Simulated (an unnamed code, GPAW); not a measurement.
# Polarisability and absorbance of two-dimensional TePdS (model structure), part 2 of 2

Aim: how much light one layer of TePdS (model structure) absorbs, and at which energies. The structure is a model built here, which may or may not match a known phase. The cell is first relaxed with the unnamed code.

GPAW 26.7.0; DFT, RPBE, plane-wave PAW (GPAW data sets), scalar-relativistic, RPA, optical limit.

So far: Starting point; Relaxation.

## Step 3: Ground state

First the ground state: is it a metal or has it a gap?

This step: DFT, RPBE, plane-wave PAW (GPAW data sets), scalar-relativistic, ground state (GPAW 26.7.0).

The cell differs from the one that the last finished run ended in (c 28.949 → 18.665 Å).

gs.py

```python
from ase import Atoms
from ase.dft.bandgap import bandgap
from gpaw import GPAW, PW, FermiDirac

atoms = Atoms(['Te', 'Pd', 'S'],
              cell=[[3.838809520102, -0.000000000029, 0.000000000000],
                    [-1.919404760026, 3.324506564712, 0.000000000000],
                    [0.000000000000, 0.000000000000, 18.665272670000]],
              scaled_positions=[[0.666666666667, 0.333333333333, 0.570171328800],
                                [1.000000000000, 1.000000000000, 0.492763063400],
                                [0.333333333333, 0.666666666667, 0.429828671200]],
              pbc=[True, True, False])
atoms.calc = GPAW(mode=PW(400), xc='RPBE', kpts={'size': (7, 7, 1), 'gamma': True},
                  occupations=FermiDirac(0.05), maxiter=150, txt='gs.txt')
print('energy (eV)', atoms.get_potential_energy())
print('Fermi level (eV)', atoms.calc.get_fermi_level())
print('valence electrons', atoms.calc.get_number_of_electrons())
print('gap (eV)', bandgap(atoms.calc, output=None)[0])
print('direct gap (eV)', bandgap(atoms.calc, direct=True, output=None)[0])
atoms.calc.write('gs.gpw')
```

Command:

```sh
$ OMP_NUM_THREADS=1 python gs.py
```

Numbers of over 12 decimals in the logs are rounded to 6 here.

The program printed:

```text
__  _  _
 | _ |_)|_||  |
 |__||  | ||/\| - 26.7.0

Versions:
  Python: 3.12.14
  ASE:    3.29.0
  Numpy:  2.5.5
  Scipy:  1.18.1
  Libxc:  7.0.0

Input parameters:
  mode=PW(ecut=400.0),
  kpts=MonkhorstPack(size=(7, 7, 1), gamma=True),
  maxiter=150,
  occupations=Occupations(name='fermi-dirac', width=0.05, fixmagmom=False),
  xc=XC(name='RPBE')

Diagonalizing LCAO Hamiltonian
Converting LCAO to pw mode

            TePd

        S

Atoms  # Å, Bohr magnetons
|   | symbol |        x |        y |         z |    initial magnetic moments |
| 0 |     Te | 1.919405 | 1.108169 | 10.642403 | ( 0.0000,  0.0000,  0.0000) |
| 1 |     Pd | 1.919405 | 3.324507 |  9.197557 | ( 0.0000,  0.0000,  0.0000) |
| 2 |      S | 0.000000 | 2.216338 |  8.022869 | ( 0.0000,  0.0000,  0.0000) |

Unit cell  # Å
| periodic |         x |         y |         z |   lengths |     angles |
|      yes |  3.838810 | -0.000000 |  0.000000 |  3.838810 |  90.000000 |
|      yes | -1.919405 |  3.324507 |  0.000000 |  3.838810 |  90.000000 |
|       no |  0.000000 |  0.000000 | 18.665273 | 18.665273 | 120.000000 |

Number of symmetries: 6
Symmetry operations  # r_c * U_cc + t_c -> r_c
|   | kind |            matrix            |
| 0 |  σ   |  1, 1, 0,  0,-1, 0,  0, 0, 1 |
| 1 |  E   |  1, 0, 0,  0, 1, 0,  0, 0, 1 |
| 2 |  C3  |  0, 1, 0, -1,-1, 0,  0, 0, 1 |
| 3 |  σ   |  0,-1, 0, -1, 0, 0,  0, 0, 1 |
| 4 |  σ   | -1, 0, 0,  1, 1, 0,  0, 0, 1 |
| 5 |  C3  | -1,-1, 0,  1, 0, 0,  0, 0, 1 |

BZ-sampling:
  Number of BZ points: 49
  Number of IBZ points: 8

  Monkhorst-Pack size: [7, 7, 1]
  Monkhorst-Pack shift: [0, 0, 0]

K-points  # in reciprocal-cell coordinates
|   |                                coordinates |     weight |
| 0 | (  0.00000000,   0.00000000,   0.00000000) | 0.02040816 |
| 1 | (  0.14285714,   0.00000000,   0.00000000) | 0.12244898 |
| 2 | (  0.28571429,  -0.14285714,   0.00000000) | 0.12244898 |
| 3 | (  0.28571429,   0.00000000,   0.00000000) | 0.12244898 |
| 4 | (  0.42857143,  -0.14285714,   0.00000000) | 0.24489796 |
| 5 | (  0.42857143,   0.00000000,   0.00000000) | 0.12244898 |
| 6 | (  0.42857143,   0.28571429,   0.00000000) | 0.12244898 |
| 7 | (  0.42857143,   0.42857143,   0.00000000) | 0.12244898 |

Plane wave coefficients: 4348
Cutoff: 400.0 eV

Spin-components: 1 (collinear spins)
Bands:           20
Projectors:      16
Spin-degeneracy: 2
Datatype:        complex128

Parallelization:
  kpt:    1
  domain: 1
  band:   1

Density:
  Valence electrons: 28.0
  Components: 1
  Grid points: [18 18 90]
  Charge: 0.0  # |e|

Potential:
  Grid points: [18 18 90]

species:
  Te:
    name:    Tellurium
    id:
    Z:       52.0
    valence: 6
    core:    46
    charge:  0.0  # [|e|]
    compensation charges:
      type: gauss
      rc: 0.36  # [Å]
      lmax: 2
    cutoffs:
      filter: 2.09  # [Å]
      core: 3.17  # [Å]
    projectors
    | kind |    occ | energy [eV] | rcut [Å] |
    |   5s |  2.000 |     -15.026 |    1.180 |
    |   5p |  4.000 |      -5.917 |    1.196 |
    |    s |        |      12.185 |    1.180 |
    |    p |        |      21.294 |    1.196 |
    |    d |        |       0.000 |    1.238 |

    Using partial waves for Te as LCAO basis

  Pd:
    name:    Palladium
    id:
    Z:       46.0
    valence: 16
    core:    30
    charge:  0.0  # [|e|]
    compensation charges:
      type: gauss
      rc: 0.38  # [Å]
      lmax: 2
    cutoffs:
      filter: 2.38  # [Å]
      core: 2.28  # [Å]
    projectors
    | kind |    occ | energy [eV] | rcut [Å] |
    |   5s |  0.000 |      -3.225 |    1.228 |
    |   4p |  6.000 |     -51.131 |    1.360 |
    |   5p |  0.000 |      -0.373 |    1.360 |
    |   4d | 10.000 |      -3.964 |    1.228 |
    |    s |        |      23.987 |    1.228 |
    |    d |        |      23.247 |    1.228 |

    Using partial waves for Pd as LCAO basis

  S:
    name:    Sulfur
    id:
    Z:       16.0
    valence: 6
    core:    10
    charge:  0.0  # [|e|]
    compensation charges:
      type: gauss
      rc: 0.24  # [Å]
      lmax: 2
    cutoffs:
      filter: 1.77  # [Å]
      core: 1.66  # [Å]
    projectors
    | kind |    occ | energy [eV] | rcut [Å] |
    |   3s |  2.000 |     -17.247 |    0.974 |
    |   3p |  4.000 |      -6.991 |    0.979 |
    |    s |        |       9.964 |    0.974 |
    |    p |        |      20.220 |    0.979 |
    |    d |        |       0.000 |    0.900 |

    Using partial waves for S as LCAO basis

Reference energy: -332897.134598  # eV

eigensolver:
  PPCG
  Converge bands: occupied
  niter=2

density mixing:
  MSR1-Mixer
  Pratt-step length: 0.05
  Maximum mixing coefficient: 0.75
  Old densities: 10
  SVD Regularization: 0.005
  Good broyden scale: 1.0
  Trust region scale: 1.0
  Backstep threshold: 4.0
  History deletion threshold: 6.0
  Fourier metric: weight=20.0, sigma=0.015

occupation numbers:
  Fermi-Dirac:
    width: 0.0500  # eV

poisson solver:
  ecut: 3200.0  # eV

xc functional:
  name: RPBE with 2 nearest neighbor stencil

convergence criteria:
- Maximum [total energy] change in last 3 cyles: 0.0005 eV / valence electron
- Maximum integral of absolute [dens]ity change: 0.0001 electrons / valence electron
- Maximum integral of absolute [eigenst]ate change: 4e-08 eV^2 / valence electron
maximum number of iterations: 150

SCF iterations
|iter     |      energy | eigst |  dens |
|iter:   1||  -15.055901 | +0.48 |       |
|iter:   2||  -12.694397 | -0.70 | -0.80 |
|iter:   3||  -10.612451 | -0.31 | -0.93 |
|iter:   4||  -10.485373 | -1.14 | -1.35 |
|iter:   5||  -10.383114 | -1.84 | -1.47 |
|iter:   6||  -10.361154 | -2.34 | -1.68 |
|iter:   7||  -10.359362 | -2.97 | -2.31 |
|iter:   8||  -10.359364c| -3.58 | -2.91 |
|iter:   9||  -10.359390c| -4.07 | -3.51 |
|iter:  10||  -10.359395c| -4.48 | -4.11c|
|iter:  11||  -10.359398c| -4.90 | -4.49c|
|iter:  12||  -10.359398c| -5.28 | -4.99c|
|iter:  13||  -10.359399c| -5.70 | -5.38c|
|iter:  14||  -10.359399c| -6.09 | -5.79c|
|iter:  15||  -10.359399c| -6.53 | -6.03c|
|iter:  16||  -10.359399c| -6.98 | -6.25c|
|iter:  17||  -10.359399c| -7.34 | -6.53c|
|iter:  18||  -10.359399c| -7.70c| -6.47c|

Converged in 18 steps
Energy contributions relative to reference atoms: (reference = -332897.134598)

Energy contributions:
  Kinetic:           0.376282
  Coulomb:          -6.834378
  Zero:              0.138536
  External:          0.000000
  Xc:               -4.039539
  Entropy:          -0.000599
  Spinorbit:         0.000000
  ----------------------------
  Free energy:     -10.359699
  Extrapolated:    -10.359399

dipole moment: (-4.255336, -10.775906, 0.143852)  # |e|*Ang

Fermi level: -1.792
Eigenvalues  # (at kpt = [0.000, 0.000, 0.000])
| band index |      eig [eV] | occ [0-2] |
|          0 |       -52.849 |     2.000 |
|        ... |               |           |
|          6 |        -6.799 |     2.000 |
|          7 |        -6.665 |     2.000 |
|          8 |        -5.090 |     2.000 |
|          9 |        -5.090 |     2.000 |
|         10 |        -3.667 |     2.000 |
|         11 |        -2.481 |     2.000 |
|         12 |        -2.070 |     1.992 |
|         13 |        -2.070 |     1.992 |
|         14 |         0.074 |     0.000 |
|         15 |         0.074 |     0.000 |
|         16 |         2.091 |     0.000 |
|         17 |         3.224 |     0.000 |
|         18 |         3.266 |     0.000 |
|         19 |         3.708 |     0.000 |

Gap: 0.561 eV
Transition (v -> c):
  (s=0, k=0, n=13, [0.00, 0.00, 0.00]) -> (s=0, k=6, n=14, [0.43, 0.29, 0.00])
Direct/indirect transitions are different
Direct gap: 1.001 eV
Transition at: (s=0, k=2, n=13, [0.29, -0.14, 0.00])
vacuum-level: 3.322  # V

--- standard output ---
energy (eV) -10.359399
Fermi level (eV) -1.792389
valence electrons 28.0
gap (eV) 0.561318
direct gap (eV) 1.001183
```

This step gave:

| Quantity | Value |
| --- | --- |
| energy | -10.36 eV |
| Fermi energy | -1.792 eV |
| gap on the k-mesh | 0.5613 eV |
| direct gap on the mesh | 1.001 eV |
| electrons | 28 |

There is a gap, 0.56 eV on this mesh (points off the mesh can give less), so no carriers' term is needed.

## Step 4: Bands for the response

The response needs many more empty bands than the density does.

This step: DFT, RPBE, plane-wave PAW (GPAW data sets), scalar-relativistic, bands at fixed density (GPAW 26.7.0).

nscf.py

```python
from ase.dft.bandgap import bandgap
from gpaw import GPAW, FermiDirac

calc = GPAW('gs.gpw').fixed_density(kpts={'size': (24, 24, 1), 'gamma': True}, nbands=59, convergence={'bands': 53},
                                    occupations=FermiDirac(0.001), txt='nscf.txt')
print('gap (eV)', bandgap(calc, output=None)[0])
print('direct gap (eV)', bandgap(calc, direct=True, output=None)[0])
print('top band over the Fermi level (eV)', min(calc.get_eigenvalues(kpt=k)[52] for k in range(len(calc.get_ibz_k_points()))) - calc.get_fermi_level())
calc.write('full.gpw', mode='all')
```

Command:

```sh
$ OMP_NUM_THREADS=1 python nscf.py
```

The program printed:

```text
Diagonalizing LCAO Hamiltonian
Converting LCAO to pw mode
convergence criteria:
- Maximum integral of absolute [eigenst]ate change: 4e-08 eV^2 / valence electron
maximum number of iterations: 150

SCF iterations
|iter     |      energy | eigst |  dens |
|iter:   1||             | +3.43 |       |
|iter:   2||             | +2.12 |       |
|iter:   3||             | +1.24 |       |
|iter:   4||             | +0.12 |       |
|iter:   5||             | -0.67 |       |
|iter:   6||             | -1.56 |       |
|iter:   7||             | -2.17 |       |
|iter:   8||             | -2.90 |       |
|iter:   9||             | -3.40 |       |
|iter:  10||             | -3.94 |       |
|iter:  11||             | -4.35 |       |
|iter:  12||             | -4.80 |       |
|iter:  13||             | -5.17 |       |
|iter:  14||             | -5.57 |       |
|iter:  15||             | -5.95 |       |
|iter:  16||             | -6.28 |       |
|iter:  17||             | -6.54 |       |
|iter:  18||             | -6.77 |       |
|iter:  19||             | -6.94 |       |
|iter:  20||             | -7.08 |       |
|iter:  21||             | -7.20 |       |
|iter:  22||             | -7.32 |       |
|iter:  23||             | -7.43c|       |
SCF steps: 23
  __  _  _
 | _ |_)|_||  |
 |__||  | ||/\| - 26.7.0

Versions:
  Python: 3.12.14
  ASE:    3.29.0
  Numpy:  2.5.5
  Scipy:  1.18.1
  Libxc:  7.0.0

Input parameters:
  mode=PW(ecut=400.0),
  convergence={'bands': 53},
  gpts=array([18, 18, 90]),
  kpts=MonkhorstPack(size=(24, 24, 1), gamma=True),
  maxiter=150,
  nbands=59,
  occupations=Occupations(name='fermi-dirac', width=0.001, fixmagmom=False),
  parallel={},
  xc=XC(name='RPBE')

--- standard output ---
gap (eV) 0.508478
direct gap (eV) 0.776313
top band over the Fermi level (eV) 17.678161
```

Numbers from this step:

```
gap on the k-mesh      : 0.5085 eV
direct gap on the mesh : 0.7763 eV
```

## Step 5: Dielectric function, RPA

Local fields let the induced charge screen the field inside the cell, which as a rule lowers ε, most along directions where the density is uneven.

This step: DFT, RPBE, plane-wave PAW (GPAW data sets), scalar-relativistic, RPA, optical limit (GPAW 26.7.0).

df.py

```python
from gpaw.response.df import DielectricFunction

df = DielectricFunction('full.gpw', frequencies={'type': 'nonlinear', 'domega0': 0.03, 'omega2': 8},
                        ecut=80,
                        eta=0.05,
                        nbands=53,
                        truncation='2D',
                        txt='df.txt')
for direction in ['x', 'z']:
    df.get_polarizability(xc='RPA', direction=direction, filename=f'df_{direction}.csv')
```

Command:

```sh
$ OMP_NUM_THREADS=1 python df.py
```

The program printed:

```text
Using integrator: PointIntegrator
NonLinearFrequencyDescriptor(from 0.000 to 70.275 eV, 506 points)
Nonperiodic BCs:  [False False  True]
Using integrator: PointIntegrator
NonLinearFrequencyDescriptor(from 0.000 to 70.275 eV, 506 points)
Nonperiodic BCs:  [False False  True]

Calculating chi0 body with:
    Ground state adapter containing:
    Number of spins: 1
    Number of kpoints: 576
    Number of irreducible kpoints: 61
    Number of completely occupied states: 14
    Number of partially occupied states: 14

    Linear response parametrization:
    q_c: [0.0, 0.0, 0.0]
    Number of frequency points: 506
    Planewave cutoff: 80.0
    Number of bands: 53
    Number of planewaves: 381
    Broadening (eta): 0.05

Integrating chi0 body.

Symmetries of q_c:
    Direct symmetries (Uq -> q): 6
    Indirect symmetries (TUq -> q): 6
In total 12 allowed symmetries.

61 groups of equivalent kpoints. 89.409722% reduction.

Integral kind: spectral function

Calculating chi0 optical extensions with:
    Ground state adapter containing:
    Number of spins: 1
    Number of kpoints: 576
    Number of irreducible kpoints: 61
    Number of completely occupied states: 14
    Number of partially occupied states: 14

    Linear response parametrization:
    Number of frequency points: 506
    Planewave cutoff: 80.0
    Number of bands: 53
    Number of planewaves: 381
    Broadening (eta): 0.05
Integrating chi0 head and wings.

Symmetries of q_c:
    Direct symmetries (Uq -> q): 6
    Indirect symmetries (TUq -> q): 6
In total 12 allowed symmetries.

61 groups of equivalent kpoints. 89.409722% reduction.

Integral kind: spectral function wings
```

This step gave:

| Quantity | Value |
| --- | --- |
| static polarisability along x | 12.52 Å |

Some rows of df_x.csv (energy; Re and Im without local fields; Re and Im with them):

```text
0.000000, 14.714768, 0.000000, 12.524443, -0.000000
0.460735, 17.395208, 0.778861, 14.704297, 0.632112
0.943989, 12.277079, 20.180751, 10.756946, 16.690105
1.451455, 0.727851, 14.969543, 1.393391, 12.479472
1.984998, 0.441477, 7.896538, 0.753798, 6.416666
2.546682, -2.699115, 8.889578, -0.252935, 7.798102
3.138794, -3.034240, 3.614602, -2.360724, 4.324905
3.763875, -1.460195, 1.760175, -1.389695, 2.088835
4.424758, -0.527453, 1.421393, -0.601856, 1.471601
5.124608, -0.239860, 1.258072, -0.323297, 1.351266
5.866977, 0.732798, 1.679301, 0.379562, 1.669622
6.655862, -0.258441, 2.232827, -0.393600, 2.072067
7.495775, -0.860347, 2.460950, -0.745113, 2.240266
8.391833, -0.476962, 1.107217, -0.684377, 0.990349
9.349861, -0.152679, 1.552189, -0.269156, 1.147602
10.376517, -0.241528, 1.619625, -0.256280, 1.099963
11.479449, -0.845478, 1.158315, -0.670468, 0.940908
12.667487, -1.000410, 0.984144, -0.683823, 0.720072
13.950874, -0.929734, 0.581064, -0.535697, 0.582737
```

The absorbance of the free sheet, E ∥ x has structure finer than the step of the table below, so its rows give means over 0.5 eV, whole bins alone (the curve runs from 0 to 15.0 eV). Peaks (eV: height): 1.25: 11.1, 2.59: 11.5, 4.07: 6.24, 6.44: 10.6, 7.15: 11.2, 9.48: 7.83, 10.74: 9.13.

Sum at mesh points, not converged in k; values under the direct gap are tails of Lorentzian lines. The absorbance of the free sheet, E ∥ x by photon energy; means over each step:

```csv
photon energy (eV),"absorbance of the free sheet, E ∥ x (%)"
0.5,0.603
1.0,8.39
1.5,10.2
2.0,8.66
2.5,10.6
3.0,8.54
3.5,5.66
4.0,5.40
4.5,4.50
5.0,4.07
5.5,4.77
6.0,6.06
6.5,8.74
7.0,9.06
7.5,9.05
8.0,6.38
8.5,5.22
9.0,5.99
9.5,6.67
10.0,6.01
10.5,7.78
11.0,8.05
11.5,6.53
12.0,6.48
12.5,5.69
13.0,5.59
13.5,5.01
14.0,4.94
14.5,5.03
```

The Im polarisability per area has structure finer than the step of the table below, so its rows give means over 0.5 eV, whole bins alone (the curve runs from 0 to 15.0 eV). Peaks (eV: height): E ∥ x 0.91: 17.3, 1.21: 15.9; E ∥ z 3.89: 0.0834, 7.32: 0.197, 10.17: 0.206, 12.02: 0.283, 13.25: 0.283.

Sum at mesh points, not converged in k; values under the direct gap are tails of Lorentzian lines. Table of Im polarisability per area by photon energy; means over each step:

```
photon energy (eV)  E ∥ x (Å)  E ∥ z (Å)
               0.5       1.52     8.7e-4
               1.0       14.4    0.00623
               1.5       12.2     0.0174
               2.0       7.48     0.0432
               2.5       7.50     0.0254
               3.0       4.94     0.0251
               3.5       2.71     0.0431
               4.0       2.24     0.0511
               4.5       1.65     0.0314
               5.0       1.34     0.0782
               5.5       1.43     0.0832
               6.0       1.69     0.0929
               6.5       2.33      0.103
               7.0       2.24      0.169
               7.5       2.09      0.159
               8.0       1.35      0.124
               8.5       1.02      0.137
               9.0       1.11      0.129
               9.5       1.18      0.149
              10.0       1.00      0.191
              10.5       1.26      0.177
              11.0       1.26      0.173
              11.5      0.955      0.205
              12.0      0.911      0.257
              12.5      0.759      0.252
              13.0      0.717      0.251
              13.5      0.615      0.260
              14.0      0.583      0.222
              14.5      0.574      0.234
```

## Step 6: Outcome

```yaml
static_polarisability_along_x: 12.5 Å
```

**Reading.** At this level (RPBE, RPA) the TePdS sheet has a static in-plane polarisability of 12.52 Å and absorbs 10.0 % of green light at normal incidence. On the mesh the gap is 0.51 eV and the least direct gap 0.78 eV, so on this mesh the band edges lie at different points. Excitons and phonon-assisted transitions are missing; RPBE gaps are as a rule too small, which pulls the onset down and the polarisability up. Spin-orbit coupling is left out although heavy atoms are present. GPAW gives the polarisability directly, with the Coulomb interaction cut off across the sheet. In this version of GPAW the matrix elements of the optical limit are incomplete, which can lower ε − 1 by up to a tenth where first-row anions or d states rule, and shift it by more in d metals. The sum runs over mesh points 0.08 Å⁻¹ apart with no interpolation, so peaks are partly noise of the mesh; over so small a direct gap single mesh points weigh heavily, so ε∞, n and their changes from run to run can be far off. Besides steps told in other documents, this task had 1 step that the program refused or didn't finish; those not told in a step above aren't shown.

[Machine, clock and banner lines and Python warnings are left out of the logs.]

[Logs are printed without paths, hosts, clocks, repeated set-up lines and the standing remarks that a program may print on its own settings, such as how far it seeks lower states.]

[Hosts, paths, dates, database ids (printed as entryN), source tags and the programs' standing remarks are cut or masked in the printed files.]
